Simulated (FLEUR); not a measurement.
# E(M) of HRh

How stiff is the moment of HRh, and are there other minima?

Main program and level: FLEUR MaX-R8.1; PBEsol; all-electron FLAPW, Dirac cores, scalar-relativistic bands.

### Step 1. The starting structure

The structure is cubic, space group Fm-3m (No. 225). Conventional cell: a = 4.025 Å, b = 4.025 Å, c = 4.025 Å, α = 90.00°, β = 90.00°, γ = 90.00°. Nearest to H lie 6 Rh at 2.01 Å. Rh has 6 H at 2.01 Å nearest. Farther neighbours are not listed.

Structure file:

```xyz
2
Lattice="0.0000 2.0125 2.0125 2.0125 0.0000 2.0125 2.0125 2.0125 0.0000" Properties=species:S:1:pos:R:3 pbc="T T T"
H     2.0125    2.0125    2.0125
Rh    0.0000    0.0000    0.0000
```

The cell comes from a database of computed structures and need not be the stable phase.

### Step 2. The free run

The free run tells which range of moments is worth scanning.

inpgen writes inp.xml from crystal.txt; cutoffs, mixing, functional, smearing and local orbitals are then set in the file. The k list default-1 (kpts.xml, not shown) is a Γ-centred 12×12×12 mesh; where the ranks do not divide the number of points, some are split in two of half the weight.

The input, inp.xml:

```
<?xml version="1.0" encoding="UTF-8" standalone="no"?>
<fleurInput fleurInputVersion="0.39">
   <comment>
      HRh
   </comment>
   <calculationSetup>
      <cutoffs Kmax="4.02" Gmax="12.1" GmaxXC="12.1" numbands="0"/>
      <scfLoop itmax="90" minDistance="0.00002" maxIterBroyd="15" imix="Anderson" alpha="0.05" precondParam="0.0" spinf="2.0" sdNocoIR="T"/>
      <coreElectrons ctail="T" frcor="F" kcrel="0" coretail_lmax="0"/>
      <xcFunctional name="PBEs" relativisticCorrections="F"/>
      <magnetism jspins="2"/>
      <soc l_soc="F" theta="0.0" phi="0.0" spav="F"/>
      <expertModes spex="0" secvar="F"/>
      <geometryOptimization l_f="F" forcealpha="1.0" forcemix="BFGS" epsdisp="0.00001" epsforce="0.00001"/>
      <ldaU l_linMix="F" mixParam="0.05" spinf="1.0"/>
   </calculationSetup>
   <cell>
      <bzIntegration valenceElectrons="16.0" mode="hist" fermiSmearingEnergy="0.00110248">
         <kPointListSelection listName="default-1"/>
         <xi:include xmlns:xi="http://www.w3.org/2001/XInclude" href="kpts.xml"> </xi:include>
      </bzIntegration>
      <xi:include xmlns:xi="http://www.w3.org/2001/XInclude" href="sym.xml"> </xi:include>
      <bulkLattice scale="1.0">
         <bravaisMatrix>
            <row-1>    0.0000000000000000     3.8030339181432549     3.8030339181432549</row-1>
            <row-2>    3.8030339181432549     0.0000000000000000     3.8030339181432549</row-2>
            <row-3>    3.8030339181432549     3.8030339181432549     0.0000000000000000</row-3>
         </bravaisMatrix>
      </bulkLattice>
   </cell>
   <atomSpecies>
      <species name="Hydrogen (H)" element="H" atomicNumber="1">
         <mtSphere radius="1.12" gridPoints="371" logIncrement="0.022"/>
         <atomicCutoffs lmax="6" lnonsphr="4"/>
         <electronConfig flipSpins="F">
            <coreConfig></coreConfig>
            <valenceConfig>(1s1/2)</valenceConfig>
            <stateOccupation state="(1s1/2)" spinUp="0.500000" spinDown="0.500000"/>
         </electronConfig>
         <energyParameters s="1" p="2" d="3" f="4"/>
      </species>
      <species name="Rhodium (R1.001" element="Rh" atomicNumber="45">
         <mtSphere radius="2.58" gridPoints="853" logIncrement="0.015"/>
         <atomicCutoffs lmax="10" lnonsphr="8"/>
         <electronConfig flipSpins="F">
            <coreConfig>(1s1/2) (2s1/2) (2p1/2) (2p3/2) (3s1/2) (3p1/2) (3p3/2) (4s1/2) (3d3/2) (3d5/2)</coreConfig>
            <valenceConfig>(4p1/2) (4p3/2) (5s1/2) (4d3/2) (4d5/2)</valenceConfig>
            <stateOccupation state="(5s1/2)" spinUp="0.5" spinDown="0.5"/>
            <stateOccupation state="(4d3/2)" spinUp="1.6" spinDown="1.6"/>
            <stateOccupation state="(4d5/2)" spinUp="2.9005" spinDown="1.8995"/>
         </electronConfig>
         <energyParameters s="5" p="5" d="4" f="4"/>
         <lo type="SCLO" l="1" n="4" eDeriv="0"/>
      </species>
   </atomSpecies>
   <atomGroups>
      <atomGroup species="Hydrogen (H)">
         <relPos label="                   1">1.000/2.000 1.000/2.000 1.000/2.000</relPos>
         <force calculate="T" relaxXYZ="TTT"/>
      </atomGroup>
      <atomGroup species="Rhodium (R1.001">
         <relPos label="                   2">.0000000000 .0000000000 .0000000000</relPos>
         <force calculate="T" relaxXYZ="TTT"/>
      </atomGroup>
   </atomGroups>
   <output dos="F" band="F" slice="F">
      <bandDOS minEnergy="-.5*Htr" maxEnergy="0.5*Htr" sigma="0.015" storeEVData="T"/>
      <plotting iplot="0" polar="F">
         <plot TwoD="T" vec1="  1.0  0.0  0.0" vec2="  0.0  1.0  0.0" vec3="  0.0  0.0  1.0" zero="  0.0  0.0  0.0" file="plot"/>
      </plotting>
      <moessbauerParams electricFieldGradient="F" isomerShift="F" coreHyperfine="F" valenceHyperfine="F"/>
   </output>
</fleurInput>
```

The input, crystal.txt:

```
HRh
&input film=F cartesian=F /
0.00000000000  2.01247888180  2.01247888180
2.01247888180  0.00000000000  2.01247888180
2.01247888180  2.01247888180  0.00000000000
1.8897261246
1.0 1.0 1.0

2
1 0.50000000000  0.50000000000  0.50000000000
45 0.00000000000  0.00000000000  0.00000000000 : 1.001

&kpt div1=12 div2=12 div3=12 gamma=T /
```

Command:

```bash
$ OMP_NUM_THREADS=1 inpgen -f crystal.txt > inpgen.log  # inp.xml is then edited as shown
$ OMP_NUM_THREADS=1 mpirun -n 4 fleur_MPI > fleur.log
```

The program printed:

```text
Welcome to FLEUR        (www.flapw.de)
      MaX-Release 8.1          (www.max-centre.eu)

 ========== k-point set info ==========
 Selected k-point list: default-1
 k-point list type: mesh
 12 x 12 x 12
 Number of k points: 72

 ------------Calculation Setup---------------------------
 Number of MPI-tasks      :            4
 Number of PE/node        :            4
 Number of OMP-threads    :            1
 k-points in parallel     :            4
 pe's per k-point         :            1
 No of k-point loops      :           18
 Eigenvalue solver        :       lapack
 Number of basis functions:          135
 Approximate size of matrices (H+S) per k-point:         0.000 GB
 --------------------------------------------------------
Nuclear radius smaller than smallest radial mesh point for atom type 1 -- skipping its core isomer shift
 Iteration:     1   Distance:      15.91411040 me/bohr^3
Nuclear radius smaller than smallest radial mesh point for atom type 1 -- skipping its core isomer shift
 Iteration:     2   Distance:      13.58814405 me/bohr^3
Nuclear radius smaller than smallest radial mesh point for atom type 1 -- skipping its core isomer shift
 Iteration:     3   Distance:       4.07576208 me/bohr^3
Nuclear radius smaller than smallest radial mesh point for atom type 1 -- skipping its core isomer shift
 Iteration:     4   Distance:       3.91941005 me/bohr^3
Nuclear radius smaller than smallest radial mesh point for atom type 1 -- skipping its core isomer shift
 Iteration:     5   Distance:       2.18468329 me/bohr^3
Nuclear radius smaller than smallest radial mesh point for atom type 1 -- skipping its core isomer shift
 Iteration:     6   Distance:       1.96034929 me/bohr^3
Nuclear radius smaller than smallest radial mesh point for atom type 1 -- skipping its core isomer shift
 Iteration:     7   Distance:       1.83869745 me/bohr^3
Nuclear radius smaller than smallest radial mesh point for atom type 1 -- skipping its core isomer shift
 Iteration:     8   Distance:       1.93891345 me/bohr^3
Nuclear radius smaller than smallest radial mesh point for atom type 1 -- skipping its core isomer shift
 Iteration:     9   Distance:       1.00972804 me/bohr^3
Nuclear radius smaller than smallest radial mesh point for atom type 1 -- skipping its core isomer shift
 Iteration:    10   Distance:       1.12898680 me/bohr^3
Nuclear radius smaller than smallest radial mesh point for atom type 1 -- skipping its core isomer shift
[... 30 iterations left out ...]
 Iteration:    41   Distance:       0.00161686 me/bohr^3
Nuclear radius smaller than smallest radial mesh point for atom type 1 -- skipping its core isomer shift
 Iteration:    42   Distance:       0.00057935 me/bohr^3
Nuclear radius smaller than smallest radial mesh point for atom type 1 -- skipping its core isomer shift
 Iteration:    43   Distance:       0.00021903 me/bohr^3
Nuclear radius smaller than smallest radial mesh point for atom type 1 -- skipping its core isomer shift
 Iteration:    44   Distance:       0.00020716 me/bohr^3
Nuclear radius smaller than smallest radial mesh point for atom type 1 -- skipping its core isomer shift
 Iteration:    45   Distance:       0.00008581 me/bohr^3
Nuclear radius smaller than smallest radial mesh point for atom type 1 -- skipping its core isomer shift
 Iteration:    46   Distance:       0.00008424 me/bohr^3
Nuclear radius smaller than smallest radial mesh point for atom type 1 -- skipping its core isomer shift
 Iteration:    47   Distance:       0.00008042 me/bohr^3
Nuclear radius smaller than smallest radial mesh point for atom type 1 -- skipping its core isomer shift
 Iteration:    48   Distance:       0.00006926 me/bohr^3
Nuclear radius smaller than smallest radial mesh point for atom type 1 -- skipping its core isomer shift
 Iteration:    49   Distance:       0.00007116 me/bohr^3
Nuclear radius smaller than smallest radial mesh point for atom type 1 -- skipping its core isomer shift
 Iteration:    50   Distance:       0.00001798 me/bohr^3

 ********************************************************************
 Run finished successfully
 Stop message:
   all done
 ********************************************************************

--- out.xml (last complete iteration) ---
<iteration numberForCurrentRun="   50" overallNumber="   50">
         <energyParameters units="Htr">
            <atomicEP atomType="1" spin="1" branch="1s" branchLowest="-9.99" branchHighest="2.51" value="0.1421176168"/>
            <atomicEP atomType="1" spin="1" branch="2p" branchLowest="-9.99" branchHighest="7.25" value="0.4166842997"/>
            <atomicEP atomType="1" spin="1" branch="3d" branchLowest="-9.99" branchHighest="12.64" value="0.5940471688"/>
            <atomicEP atomType="1" spin="1" branch="4f" branchLowest="-9.99" branchHighest="18.96" value="0.7533691706"/>
            <atomicEP atomType="2" spin="1" branch="5s" branchLowest="-2.45" branchHighest="1.67" value="0.2797078947"/>
            <atomicEP atomType="2" spin="1" branch="5p" branchLowest="-1.25" branchHighest="2.30" value="0.4094841774"/>
            <atomicEP atomType="2" spin="1" branch="4d" branchLowest="-10.47" branchHighest="0.52" value="0.3331461367"/>
            <atomicEP atomType="2" spin="1" branch="4f" branchLowest="-9.99" branchHighest="2.29" value="0.7002036963"/>
            <loAtomicEP atomType="2" spin="1" branch="4p" branchLowest="-17.15" branchHighest="-1.25" value="-1.2788373403"/>
            <atomicEP atomType="1" spin="2" branch="1s" branchLowest="-9.99" branchHighest="2.51" value="0.1421175569"/>
            <atomicEP atomType="1" spin="2" branch="2p" branchLowest="-9.99" branchHighest="7.25" value="0.4166842370"/>
            <atomicEP atomType="1" spin="2" branch="3d" branchLowest="-9.99" branchHighest="12.64" value="0.5940471060"/>
            <atomicEP atomType="1" spin="2" branch="4f" branchLowest="-9.99" branchHighest="18.96" value="0.7533691077"/>
            <atomicEP atomType="2" spin="2" branch="5s" branchLowest="-2.45" branchHighest="1.67" value="0.2797078689"/>
            <atomicEP atomType="2" spin="2" branch="5p" branchLowest="-1.25" branchHighest="2.30" value="0.4094840911"/>
            <atomicEP atomType="2" spin="2" branch="4d" branchLowest="-10.47" branchHighest="0.52" value="0.3331465675"/>
            <atomicEP atomType="2" spin="2" branch="4f" branchLowest="-9.99" branchHighest="2.29" value="0.7002035747"/>
            <loAtomicEP atomType="2" spin="2" branch="4p" branchLowest="-17.15" branchHighest="-1.25" value="-1.2788367134"/>
         </energyParameters>
         <bandgap value="0.0009246006" units="eV"/>
         <sumValenceSingleParticleEnergies value="-4.6716008826" units="Htr"/>
         <FermiEnergy value="0.4291772296" units="Htr"/>
         <valenceDensity>
            <mtCharges spin="1">
               <mtCharge atomType="1" total="0.2505868" s="0.2281081" p="0.0203761" d="0.0018930" f="0.0001892"/>
               <mtCharge atomType="2" total="7.0923341" s="0.1801582" p="3.2121186" d="3.6538886" f="0.0360943"/>
            </mtCharges>
            <mtCharges spin="2">
               <mtCharge atomType="1" total="0.2505870" s="0.2281083" p="0.0203761" d="0.0018930" f="0.0001892"/>
               <mtCharge atomType="2" total="7.0923130" s="0.1801583" p="3.2121189" d="3.6538671" f="0.0360943"/>
            </mtCharges>
            <spinDependentCharge spin="1" total="8.0000103" interstitial="0.6570894" mtSpheres="7.3429209"/>
            <spinDependentCharge spin="2" total="7.9999897" interstitial="0.6570898" mtSpheres="7.3428999"/>
            <totalCharge value="16.0000000000"/>
         </valenceDensity>
         <coreStates atomType="     1" atomicNumber="  1" spin="1" kinEnergy="      0.0000000000" eigValSum="      0.0000000000" lostElectrons=" 0.000000">
         </coreStates>
         <coreStates atomType="     1" atomicNumber="  1" spin="2" kinEnergy="      0.0000000000" eigValSum="      0.0000000000" lostElectrons=" 0.000000">
         </coreStates>
         <coreStates atomType="     2" atomicNumber=" 45" spin="1" kinEnergy="   2431.7109808340" eigValSum="  -1423.0866510452" lostElectrons=" 0.000661">
            <state n="1" l="0" j="0.5" energy="-845.1486025859" weight="1.0000000000"/>
            <state n="2" l="0" j="0.5" energy="-122.0252351651" weight="1.0000000000"/>
            <state n="2" l="1" j="0.5" energy="-112.9562554406" weight="1.0000000000"/>
            <state n="2" l="1" j="1.5" energy="-107.6464053838" weight="2.0000000000"/>
            <state n="3" l="0" j="0.5" energy="-21.3310043711" weight="1.0000000000"/>
            <state n="3" l="1" j="0.5" energy="-17.7820845084" weight="1.0000000000"/>
            <state n="3" l="1" j="1.5" energy="-16.8683220280" weight="2.0000000000"/>
            <state n="4" l="0" j="0.5" energy="-2.4536543945" weight="1.0000000000"/>
            <state n="3" l="2" j="1.5" energy="-10.5802567079" weight="2.0000000000"/>
            <state n="3" l="2" j="2.5" energy="-10.3999487801" weight="3.0000000000"/>
         </coreStates>
         <coreStates atomType="     2" atomicNumber=" 45" spin="2" kinEnergy="   2431.7109823835" eigValSum="  -1423.0866489094" lostElectrons=" 0.000661">
            <state n="1" l="0" j="0.5" energy="-845.1486025863" weight="1.0000000000"/>
            <state n="2" l="0" j="0.5" energy="-122.0252350202" weight="1.0000000000"/>
            <state n="2" l="1" j="0.5" energy="-112.9562553348" weight="1.0000000000"/>
            <state n="2" l="1" j="1.5" energy="-107.6464052707" weight="2.0000000000"/>
            <state n="3" l="0" j="0.5" energy="-21.3310042885" weight="1.0000000000"/>
            <state n="3" l="1" j="0.5" energy="-17.7820844140" weight="1.0000000000"/>
            <state n="3" l="1" j="1.5" energy="-16.8683219356" weight="2.0000000000"/>
            <state n="4" l="0" j="0.5" energy="-2.4536537839" weight="1.0000000000"/>
            <state n="3" l="2" j="1.5" energy="-10.5802565703" weight="2.0000000000"/>
            <state n="3" l="2" j="2.5" energy="-10.3999486428" weight="3.0000000000"/>
         </coreStates>
         <allElectronCharges>
            <spinDependentCharge spin="1" total="23.0000103" interstitial="0.6576845" mtSpheres="22.3423258"/>
            <spinDependentCharge spin="2" total="22.9999897" interstitial="0.6576849" mtSpheres="22.3423048"/>
            <totalCharge value="45.9999999803"/>
         </allElectronCharges>
         <magneticMomentsInMTSpheres units="muBohr">
            <globalMagMoment atomType="1" vec="0.00000   0.00000   0.00000"/>
            <localMagMoment atomType="1" vec="0.00000   0.00000   0.00000"/>
            <globalMagMoment atomType="2" vec="0.00000   0.00000   0.00002"/>
            <localMagMoment atomType="2" vec="0.00000   0.00000   0.00002"/>
         </magneticMomentsInMTSpheres>
         <moessbauerParams unitsHFF="kG" unitsIS="e/bohr^3" unitsEFG="Htr/bohr^2">
         </moessbauerParams>
         <totalEnergy value="    -4783.4874024923" units="Htr">
            <sumOfEigenvalues value="    -2850.8449008372">
               <coreElectrons value="-2846.1732999547"/>
               <valenceElectrons value="-4.6716008826"/>
            </sumOfEigenvalues>
            <densityCoulombPotentialIntegral value="-7656.7604408916"/>
            <densityEffectivePotentialIntegral value="-7836.7283014514"/>
            <chargeDenXCDenIntegral value="-136.9477819759"/>
            <FockExchangeEnergyValence value="0.0000000000"/>
            <FockExchangeEnergyCore value="0.0000000000"/>
            <atomTypeDependentContributions atomType="1">
               <electronNucleiInteractionDifferentMTs value="0.3962486746"/>
               <MadelungTerm value="-0.3861832771"/>
            </atomTypeDependentContributions>
            <atomTypeDependentContributions atomType="2">
               <electronNucleiInteractionDifferentMTs value="5786.6353867405"/>
               <MadelungTerm value="-16.6249819925"/>
            </atomTypeDependentContributions>
            <tkbTimesEntropy value="0.0002633184"/>
            <freeEnergy value="-4783.4876658107"/>
            <extrapolationTo0K value="-4783.4875341515"/>
         </totalEnergy>
         <densityConvergence units="me/bohr^3">
            <chargeDensity spin="1" distance="0.0000085228"/>
            <chargeDensity spin="2" distance="0.0000112200"/>
            <overallChargeDensity distance="0.0000179780"/>
            <spinDensity distance="0.0000085933"/>
         </densityConvergence>
      </iteration>
```

Wall time 40 s (4 MPI ranks of Intel Xeon Platinum 8259CL at 2.50GHz (Skylake/Cascade Lake), shared host); peak memory 0.26 GiB; 2.6 min of CPU time.

Numbers from this step:

- free energy: -130165.3305 eV
- program's band gap on this mesh (in a metal only a level spacing): 9.25e-4 eV
- final state: non-magnetic

After 50 cycles the seed has died away: no moment is left.

(Continued in part 2 of 3.)

[Logs and program files are shortened in this print: banners, set-up blocks, solver, clock and traceback lines can be left out without a mark of their own.]

[Logs are printed without paths, hosts, clocks, repeated set-up lines and the standing remarks that a program may print on its own settings, such as how far it seeks lower states.]

[Hosts, paths, dates, database ids (printed as entryN), source tags and the programs' standing remarks are cut or masked in the printed files.]

[Where a cell is said to come from a database of computed structures, the database is the Materials Project.]
